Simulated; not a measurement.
## Li2O (Fm-3m): the host for defect calculations

Aim: the runs on the perfect crystal Li2O (Fm-3m) that a defect calculation needs first.

Method: plane-wave PAW DFPT, PBEsol; dielectric tensors, Born charges and zone-centre modes of the host; PAW set soft_1, in the first sound run; inputs show where later runs differ.

**1. The starting structure**

Symmetry: Fm-3m, No. 225, cubic system. Conventional cell: a = 4.578 Å, b = 4.578 Å, c = 4.578 Å, α = 90.00°, β = 90.00°, γ = 90.00°. Li has 4 O at 1.98 Å nearest. O has 8 Li at 1.98 Å nearest. Farther neighbours and most contacts between anions are not listed.

**2. Dielectric tensors of the host**

The response to a uniform electric field gives the electronic dielectric tensor.

The input, eps/input.yaml:

```yaml
crystal:
  lattice:
    - [0.0, 2.289063086, 2.289063086]
    - [2.289063086, 0.0, 2.289063086]
    - [2.289063086, 2.289063086, 0.0]
  atoms:
    - { symbol: Li, position: [0.75, 0.75, 0.75] }
    - { symbol: Li, position: [0.25, 0.25, 0.25] }
    - { symbol: O, position: [0.0, 0.0, 0.0] }
basis:
  ecutwfc: 420
hamiltonian:
  xc: pbesol
  pseudopotentials: { kind: paw, paw: { folder: soft_1 }, xc_functional: pbe }
kpoints:
  mp_grid: { grid: [9, 9, 9] }
scf:
  occupations: { method: fixed }
  max_iter: 100
phonons:
  method: dfpt
  dielectric: true
  rigid_motions: translations
```

On the command line:

```bash
dft run input.yaml --threads 4 --pin off --max-ram 9420MiB --backend cpu --events-out ev --progress --plain --runs-dir out
```

Numbers of over 12 decimals in the logs are rounded to 6 here.

Log:

```text
[... repeated set-up lines and file paths are left out, and long positions are rounded to six places ...]
Engine: dft, aarch64-unknown-linux-gnu
Pseudopotentials: kind: paw
Pseudopotential: Li, paw, valence charge 3, recommended cutoff 420 eV (normal), soft_1/Li.paw
Pseudopotential: O, paw, valence charge 6, recommended cutoff 420 eV (normal), soft_1/O.paw
Functional definition: PBEsol
  exchange = pbesol_x
  correlation = pbesol_c
Crystal: 3 atoms, lattice volume = 23.989 Å³
Basis set: ecut = 420 eV, 459 PW (Γ), exchange–correlation on 48×48×48 points (8 copies of the dense FFT grid, shifted against one another)
Bands: 10, of which v1, the nominal top of the filled ones, is band 6 counted from 1 (5 counted from 0)
Symmetry: 48 space group operations
k-points: 125 of 729 (irreducible under 4 space group operations, time reversal used)
Non-local potential: Li, projectors of the file, l = 0: 3, l = 1: 2, l = 2: 1
Non-local potential: O, projectors of the file, l = 0: 2, l = 1: 2, l = 2: 1
PAW form: soft (Blöchl's): semilocal exchange-correlation on the pseudo side does not see the compensation charge
PAW frozen core: O, regenerated for the run's functional, and the local potential with it (the file was generated under x = pbe(κ = 0.804, μ = 0.219515), c = pbe(β = 0.066725))
PAW one-centre angular grid: Li, 110 points (default); XC on 64 Gauss nodes
PAW one-centre angular grid: O, 110 points (default); XC on 64 Gauss nodes
Initial density: superposition of atomic densities (chi_scale 0.1, normalization cell, long waves kept (reshape's long-wave potential 0.00 eV rms))
Initial wavefunctions: pseudopotential atomic-orbital guess
Functional: x = pbesol(κ = 0.804, μ = 0.123457), c = pbesol(β = 0.046)
SCF iter   1: F=—  HF=-969.829256 eV  |F-HF|=—  |Δ(HF+E_count)|=         —  Δρ=4.95e-2  dr2=3.72e-1  ethr=3.10e-3  ⟨swp⟩=4.1  Hψ=6464  notcnv=0  defer=201
preconditioner: auto → none  [insulator: Δε(μ)=4.970 eV  Ē_g=15.929 eV  n_scr=8 (ndim 8)  ℏωp=21.4 eV  f_vac=0.000  ε∞_Penn≈2.8]
SCF iter   2: F=—  HF=-969.847059 eV  |F-HF|=—  |Δ(HF+E_count)|=   1.78e-2  Δρ=2.39e-2  dr2=8.87e-2  ethr=3.10e-3  ⟨swp⟩=2.0  Hψ=2520  notcnv=0  defer=230
SCF iter   3: F=—  HF=-969.886617 eV  |F-HF|=—  |Δ(HF+E_count)|=   3.96e-2  Δρ=5.96e-3  dr2=6.16e-3  ethr=7.39e-4  ⟨swp⟩=3.0  Hψ=2014  notcnv=0  defer=236
SCF iter   4: F=—  HF=-969.885032 eV  |F-HF|=—  |Δ(HF+E_count)|=   1.58e-3  Δρ=7.20e-4  dr2=7.34e-5  ethr=5.14e-5  ⟨swp⟩=2.4  Hψ=1888  notcnv=0  defer=218
SCF iter   5: F=—  HF=-969.885112 eV  |F-HF|=—  |Δ(HF+E_count)|=   7.94e-5  Δρ=1.64e-4  dr2=2.96e-6  ethr=6.12e-7  ⟨swp⟩=2.0  Hψ=1659  notcnv=0  defer=17
SCF iter   6: F=—  HF=-969.885113 eV  |F-HF|=—  |Δ(HF+E_count)|=   9.77e-7  Δρ=1.67e-5  dr2=5.19e-8  ethr=2.47e-8  ⟨swp⟩=1.7  Hψ=1524  notcnv=0
SCF iter   7: F=—  HF=-969.885113 eV  |F-HF|=—  |Δ(HF+E_count)|=   3.36e-7  Δρ=1.73e-6  dr2=4.91e-10  ethr=4.32e-10  ⟨swp⟩=1.6  Hψ=1477  notcnv=0
SCF iter   8: F=-969.885113 eV  HF=-969.885113 eV  |F-HF|=1.22e-11  |Δ(HF+E_count)|=  5.41e-10  Δρ=2.59e-7  dr2=1.48e-11  ethr=1.00e-12  ⟨swp⟩=5.0  Hψ=4399  notcnv=0
SCF 1 converged in 8 iterations: F = -969.885113 eV  dr2 = 1.48e-11
  greatest PAW one-centre occupation: 1.000 electrons in one spin orbital (limit 2), on the Li atom at site 1 (counted from 0), in its partial waves of l = 0
NSCF: frozen V_eff on 6 k-points
DFPT response loops at Γ: preconditioner auto → none (the input reference at scf.mixing.eps_inf says where Resta's filter doesn't serve); β = 0.50; Broyden in place of MSR1
SCF converged after 8 iterations
Free energy (F): -969.885113 eV
Harris-Foulkes:  -969.885113 eV  (|F-HF|=1.22e-11)
Internal energy: -969.885113 eV  (E = F + TS)
E sigma→0 (E₀):  -969.885113 eV
Fermi energy:    2.947290 eV
--- Per-component energies (eV) ---
  E_band       = -170.695636
  E_kinetic    = 204.702678
  E_local      = -573.442319  (includes V_loc(G=0)·N_el)
  E_nonlocal   = 14.380675
  E_hartree    = 188.320960
  E_xc         = -90.494616
  E_vxc        = -116.506947  (∫ρ·V_xc dr)
  E_paw        = -202.374471  (= ΣΔE_a)
  E_vpaw       = -76.472947  (= ΣTr[D̂ρ^β])
  E_aug_tail   = 0.001391  (compensation charges beyond the density's cutoff)
  E_ewald      = -511.014698
  E_core_change = 0.035288  (= ΣΔE_core)
  E_smearing   = -0.000000  (= −TS)
  E_closure    = -0.000000  (closes the sum)
  Σ components = -969.885113   (vs F -969.885113, Δ=0.00e0)
--- Band table (eV; the first three rows and the last of 125) ---
  k-point 0: bands = ["-39.2810", "-38.9012", "-12.4411", "2.9473", "2.9473", "2.9473", "8.2984", "14.9225", "14.9225", "14.9225"]
  k-point 1: bands = ["-39.2676", "-38.9109", "-12.4175", "2.5183", "2.8858", "2.8858", "8.6334", "14.9566", "15.1033", "15.1033"]
  [... further k-points left out ...]
--- Phonons (Γ-DFPT): 2 representative perturbations + reference, on 125 of 729 k-points (Σ response iterations 7) ---
  k mesh reduced under 4 symmetry operations, with k and −k counted as one. Each operation leaves every solved perturbation unchanged. A smaller set is not considered because the run solves the response to a homogeneous field
  ASR residual: 1.987e-4 → 0.000e0 eV/Å²; symmetrization residual: 3.239e-7 eV/Å²
  ASR residual per site (eV/Å²): 4.66e-6 4.66e-6 1.99e-4
  Γ frequencies (cm⁻¹): 0.00 0.00 0.00 444.63 444.63 444.63 535.69 535.69 535.69
  ε∞ (high-frequency dielectric tensor):
        2.944411    -0.000000     0.000000
       -0.000000     2.944411     0.000000
       -0.000000     0.000000     2.944411
  ε⁰ (static dielectric tensor: ions relaxed, cell fixed):
        7.437317     0.000000     0.000000
        0.000000     7.437317    -0.000000
        0.000000    -0.000000     7.437317
  ε⁰ − ε∞ (ionic part):
        4.492905     0.000000     0.000000
        0.000000     4.492905    -0.000000
        0.000000    -0.000000     4.492905
  softest optical mode at Γ: 444.63 cm⁻¹; the repairs (sum rule, projections) moved no ω² at Γ by more than (1.87 cm⁻¹)²
  Born effective charges Z* (e; rows j = field, columns β = displacement):
    site 0:
         0.89698    0.00000   -0.00000
        -0.00000    0.89698    0.00000
         0.00000   -0.00000    0.89698
    site 1:
         0.89698    0.00000   -0.00000
        -0.00000    0.89698    0.00000
         0.00000   -0.00000    0.89698
    site 2:
        -1.79397   -0.00000    0.00000
         0.00000   -1.79397   -0.00000
         0.00000    0.00000   -1.79397
  Z* charge neutrality: 9.230e-6 e pre-enforcement
  k-mesh period / interband length: 29.1 Å / 1.11 Å = 26.14 at k = (0.0000, 0.0000, 0.0000), direct gap 5.351 eV — 14 or more, which is no proof of convergence
  optical modes at Γ without the LO–TO term, one row a degenerate level:
      ω (cm⁻¹)  modes    IR ((D/Å)²/amu)
        444.63      3            29.9706
        535.69      3             0.0000
  optical modes at Γ + LO–TO along q̂ = [1.0000, 0.0000, 0.0000]:
      ω (cm⁻¹)  modes    IR ((D/Å)²/amu)
        444.63      2            19.9804
        535.69      3             0.0000
        706.66      1             9.9902
  optical modes at Γ + LO–TO along q̂ = [0.0000, 1.0000, 0.0000]:
      ω (cm⁻¹)  modes    IR ((D/Å)²/amu)
        444.63      2            19.9804
        535.69      3             0.0000
        706.66      1             9.9902
  optical modes at Γ + LO–TO along q̂ = [0.0000, 0.0000, 1.0000]:
      ω (cm⁻¹)  modes    IR ((D/Å)²/amu)
        444.63      2            19.9804
        535.69      3             0.0000
        706.66      1             9.9902
```

Run time: 2.9 s. Hardware: 4 threads of Arm Neoverse V2, shared host; peak memory 0.39 GiB.

The column dr2 measures how far the density is from self-consistency, as an energy; F and HF (Harris–Foulkes) agree once it is small.

Electronic dielectric tensor:

```
2.94 0.00 0.00
0.00 2.94 0.00
0.00 0.00 2.94
```

Static dielectric tensor:

```
7.44 0.00 0.00
0.00 7.44 0.00
0.00 0.00 7.44
```

The electronic dielectric tensor is isotropic, 2.94. The static dielectric tensor is isotropic, 7.44.

(Part 1 of 4 ends here.)

[Logs are printed without paths, hosts, clocks, repeated set-up lines and the standing remarks that a program may print on its own settings, such as how far it seeks lower states.]

[Hosts, paths, dates, database ids (printed as entryN), source tags and the programs' standing remarks are cut or masked in the printed files.]

[Runs of the host that timed out are not shown.]

[For some hosts the program warned that the k-mesh of the response run may be too coarse for force constants and the static dielectric constant; such warnings are not always shown.]
